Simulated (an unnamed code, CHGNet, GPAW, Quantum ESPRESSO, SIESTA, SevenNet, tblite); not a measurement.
**Other levels on P3N5 (Imm2) (96 atoms)**

The cell holds 96 atoms: 36 P and 60 N. Cell: a = 7.839 Å, b = 12.872 Å, c = 8.801 Å, α = 90.0°, β = 90.0°, γ = 90.0°. It derives from P3N5 (Imm2), repeated 3×1×2. P3N5, space group Imm2, structure from the Crystallography Open Database, 3 x 1 x 2 conventional cells; positions as listed. Then every atom was moved at random, 0.02 Å r.m.s. a Cartesian component.

Geometry: as built.

The reference, a calculation:

```
method                                           : Kohn-Sham DFT, PBE, SSSP efficiency 1.3.0 pseudopotentials, plane waves (Quantum ESPRESSO 7.5); sssp-pbe-1.3.0-efficiency, cutoffs 60/480 Ry, Γ point
r.m.s. force component                           : 1.312 eV/Å
longest force                                    : 3.931 eV/Å
pressure                                         : 7.996 GPa
gap (highest filled to lowest empty level) : 2.542 eV
time                                             : 3.7 min on 4 MPI ranks of Arm Neoverse V2, shared host
CPU time                                         : 15 min
```

**Question.** The same geometry is run in other programs. How far does each lie from the reference?
- tblite GFN2-xTB (tblite 0.8.0; 1 thread)
- SevenNet l3i5 potential (SevenNet l3i5; 1 thread)
- GPAW PBE, LCAO dzp, h 0.18 Å (GPAW 26.7.0; 2 MPI ranks)
- CHGNet r2SCAN potential (CHGNet r2SCAN; 1 thread)
- SIESTA PBE, DZP, shift 0.01 Ry, mesh 500 Ry (SIESTA 5.4.2; 4 MPI ranks)
- GPAW PBE, grid h 0.2 Å (GPAW 26.7.0; 2 MPI ranks)
- GPAW PBE, LCAO dzp, h 0.28 Å (GPAW 26.7.0; 1 thread)
- SIESTA PBE, DZP, shift 0.04 Ry, mesh 500 Ry (SIESTA 5.4.2; 2 MPI ranks)
- SevenNet 0 potential (SevenNet 0; 1 thread)
- GPAW PBE, LCAO sz(dzp), h 0.18 Å (GPAW 26.7.0; 1 thread)

Differences are against the plane-wave reference, forces as r.m.s. over components; share is that over the reference's r.m.s. force, slope the least-squares factor from reference forces to these. Total energies of different programs have different zeros and aren't compared.

```csv
run,"Δ force, r.m.s. (meV/Å)",share (%),slope,Δ pressure (GPa),Δ gap (eV),cores,CPU time,memory (GiB)
reference,-,-,-,-,-,4,15 min,3.2
tblite GFN2-xTB,626,47.7,0.735,-1.63,-,1,-,-
SevenNet l3i5 potential,137,10.5,0.944,-2.66,-,1,-,-
"GPAW PBE, LCAO dzp, h 0.18 Å",277,21.1,1.065,-,-0.0904,2,-,-
CHGNet r2SCAN potential,289,22.0,0.910,-9.92,-,1,-,-
"SIESTA PBE, DZP, shift 0.01 Ry, mesh 500 Ry",154,11.7,1.053,4.30,-0.193,4,-,-
"GPAW PBE, grid h 0.2 Å",105,8.02,1.016,-,0.0024,2,-,-
"GPAW PBE, LCAO dzp, h 0.28 Å (coarse)",1638,125,0.920,-,-0.112,1,-,-
"SIESTA PBE, DZP, shift 0.04 Ry, mesh 500 Ry (coarse)",157,12.0,1.045,-11.5,-0.0796,2,-,-
SevenNet 0 potential,399,30.4,0.910,-1.29,-,1,-,-
"GPAW PBE, LCAO sz(dzp), h 0.18 Å (coarse)",1546,118,1.248,-,0.242,1,-,-
```

Rows marked coarse were listed beforehand as settings not expected to be converged; some can still land near the reference.

CPU time is summed over cores on a shared host, where runs went side by side, so it is rough. Memory under MPI is the largest rank's times the ranks.

PBE on plane waves or a grid with other potentials, cutoffs or grids, coarse settings apart, differs from the reference by 8.0 % (GPAW PBE, grid h 0.2 Å) of the r.m.s. force; potentials, valence shells or grid differ, and the table alone doesn't part them. The PBE runs in local orbitals, coarse settings apart, differ by 12 % (SIESTA PBE, DZP, shift 0.01 Ry, mesh 500 Ry) to 21 % (GPAW PBE, LCAO dzp, h 0.18 Å); basis, grid and potentials can all enter. Tight binding differs by 48 % (tblite GFN2-xTB); it is another model, with fitted parameters of its own, and the xTB methods hold dispersion. Machine-learned potentials differ by 10 % (SevenNet l3i5 potential) to 30 % (SevenNet 0 potential); they were trained on other programs' data, some at another functional. Periodic xTB results under one method name differ between programs and library versions. Machine-learned potentials mimic data converged in k, so the reference's own k-point error enters their differences. The electronic-structure runs sample only Γ, in a cell whose shortest periodic width is 8 Å.

[Logs are printed without paths, hosts, clocks, repeated set-up lines and the standing remarks that a program may print on its own settings, such as how far it seeks lower states.]

[Hosts, paths, dates, database ids (printed as entryN), source tags and the programs' standing remarks are cut or masked in the printed files.]
